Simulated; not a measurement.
**NiO: exchange against the Hubbard U, a fit and a prediction**

How does one exchange coupling of NiO follow the Hubbard U? One row of the series is withheld as a test of the fit.

Calculated with an electronic-structure code; PBEsol with U = 6 eV on Ni d; plane-wave spin-polarised DFT, collinear, PAW, exchange couplings from one run's states; PAW set soft_1.

## Step 1: Set-up

It takes space group Fm-3m (No. 225, cubic). The conventional cell has a = 4.172 Å, b = 4.172 Å, c = 4.172 Å, α = 90.00°, β = 90.00°, γ = 90.00°. Ni has 6 O at 2.09 Å nearest. Nearest to O lie 6 Ni at 2.09 Å. Farther neighbours and most contacts between anions are not listed.

## Step 2: The reference run

input.yaml

```yaml
crystal:
  lattice:
    - [0.0, 2.0859016414, 2.0859016414]
    - [2.0859016414, 0.0, 2.0859016414]
    - [4.1718032828, 4.1718032828, 0.0]
  atoms:
    - { symbol: Ni, position: [0.0, 0.0, 0.0], spin: 1.6 }
    - { symbol: Ni, position: [0.0, 0.0, 0.5], spin: -1.6 }
    - { symbol: O, position: [0.5, 0.5, 0.25] }
    - { symbol: O, position: [0.5, 0.5, 0.75] }
magnetization:
  spin_polarized: true
kpoints:
  mp_grid: { grid: [12, 12, 6] }
  band_path:
    path:
      - [0.0, 0.0, 0.0]
      - [0.0, 0.0, -0.5]
      - [0.3125, 0.625, 0.125]
      - [0.3125, 0.6875, 0.5]
      - [0.5, 0.5, 0.5]
      - [0.0, 0.0, 0.0]
      - [0.34375, 0.6875, 0.6875]
    npoints: 11
hamiltonian:
  xc: pbesol
  hubbard:
    sites: [{ species: Ni, l: d, u_eff: 6.0, starting_ns: occupation_matrices }]
    projectors: ortho-atomic
  pseudopotentials: { kind: paw, paw: { folder: soft_1 }, xc_functional: pbe }
scf:
  occupations: { method: fermi_dirac, width: 0.05 }
  lower_state_search: "off"
output:
  write_bands: true
  eigenstates:
    nscf_kmesh: { grid: [12, 12, 6] }
    top_band: c48
    exchange_couplings: { magnetic: [{ species: Ni }] }
checkpoint:
  read: ground.run
```

The run is started by

```
$ dft run input.yaml --threads 4 --pin off --max-ram 8192MiB --backend cpu --events-out ev --progress --plain --runs-dir out
```

Numbers of over 12 decimals in the logs are rounded to 6 here.

The log of the run:

```text
[...]
k-point 1 ↑: bands = [... 20 lower, 11.4831, 11.4831, 12.3305, 12.3305, 16.4140, 16.6651, 16.6651, 19.7113, ... 3 higher]
  k-point 2 ↑: bands = [... 20 lower, 11.2547, 11.2547, 12.7029, 12.7029, 16.5444, 16.5444, 17.5349, 19.4401, ... 3 higher]
  k-point 97 ↓: bands = [... 20 lower, 10.7634, 10.9463, 11.6456, 11.9410, 16.4938, 16.6508, 22.9579, 23.1364, ... 3 higher]
Occupation matrices written to <dir>
[key lines of the parts left out:]
SCF converged after 18 iterations
Magnetization: 0.0000 μB (24.0000 up, 24.0000 down)
Free energy (F): -12726.523969 eV
Fermi energy:    14.361942 eV
```

Elapsed: 3.4 min, on 4 threads of Intel Xeon Platinum 8488C (Sapphire Rapids), shared host; peak memory 1.4 GiB; 13 min of CPU time.

The state is antiferromagnetic, the couplings are taken by the formula for constrained moments, and E = −Σ J_ij e_i·e_j over ordered pairs of unit vectors. The series follows the Ni–Ni pairs at 4.17 Å that are the strongest in this run. The other runs read the same saved state with another U_eff and converge it again.

## Step 3: The series

| U (eV) | J (meV) | mean-field temperature (K) | largest moment (μB) | cheapest rotation on the mesh | gap |
| --- | --- | --- | --- | --- | --- |
| 0 | -16.8 | 816 | 1.31 | not negative | open |
| 3 | -13.73 | 635 | 1.53 | not negative | open |
| 4.5 | ? | ? | ? | ? | ? |
| 6 | -9.399 | 428 | 1.64 | not negative | open |
| 7.5 | -7.466 | 339 | 1.68 | not negative | open |
| 9 | -5.78 | 262 | 1.72 | not negative | open |

The cheapest rotation is the lowest energy of a small turn of the moments; a negative one marks a state that is not the lowest by its couplings. Wanted: J at U = 4.5 eV.

## Step 4: The fit

As a first guess: antiferromagnetic exchange by virtual hops, direct or through an anion, goes as t²/(U + Δ) in its simplest form, with a hopping t and an offset Δ that U does not change. Then 1/|J| is a straight line in U: 1/|J| = a + b U.

| x = U | y = 1/\|J\| | x − x̄ | y − ȳ | fit |
| --- | --- | --- | --- | --- |
| 0 | 0.05952 | -5.1 | -0.0496 | 0.04706 |
| 3 | 0.07283 | -2.10 | -0.0363 | 0.08358 |
| 6 | 0.1064 | 0.900 | -0.00275 | 0.1201 |
| 7.5 | 0.1339 | 2.40 | 0.0248 | 0.1384 |
| 9 | 0.1730 | 3.90 | 0.0639 | 0.1566 |

With x̄ = 5.1 and ȳ = 0.1091, least squares gives b = Σ(x − x̄)(y − ȳ)/Σ(x − x̄)² = 0.01217 and a = ȳ − b x̄ = 0.04706. At x = 4.5 the line gives y = 0.1018, so J = -9.82 meV.

## Step 5: What came out

- J predicted by the fit: -9.82 meV
- J of the withheld run: -11.5 meV
- mean-field temperature of the withheld run: 528 K
- largest moment of the withheld run: 1.59 μB
- its cheapest rotation and gap: not negative, open

**Reading.** The fit predicts -9.82 meV, and the withheld run gave -11.5 meV: a miss of 15 %. The line holds the rows used within 27 % of J, so this law does not describe the series. No offset Δ is read from this fit. A straight line in J itself holds these rows as well or better (within 4 %), so the series does not single out the hopping form. In 5 of the 6 runs the program gave no Tyablikov temperature (mean unsettled).

What this leaves open: Temperatures are mean-field values for classical spins, which lie above the model's own transition. Against total energies, these couplings put the other orders at 106 meV («ferro +», self-consistent 118) and 116 meV («antiferro q=(0,1/2,1/2) +−», self-consistent 132) a magnetic atom above «antiferro q=(0,0,1/2) +−» (free energies at a smearing of 0.05 eV; pairs out to 8.8 Å, the last 1 Å of which moves the sums by up to 0.17 meV; q in fractions of the reciprocal vectors of the smallest cell). The cell is a database entry; whether it is the phase that this substance takes at low temperature was not checked, so the results belong to this structure alone. The program's own search for lower states was off in the run that this rests on.

[Logs and program files are shortened in this print: banners, set-up blocks, solver, clock and traceback lines can be left out without a mark of their own.]

[Logs are printed without paths, hosts, clocks, repeated set-up lines and the standing remarks that a program may print on its own settings, such as how far it seeks lower states.]

[Hosts, paths, dates, database ids (printed as entryN), source tags and the programs' standing remarks are cut or masked in the printed files.]

[Where a cell is said to come from a database of computed structures, the database is the Materials Project.]
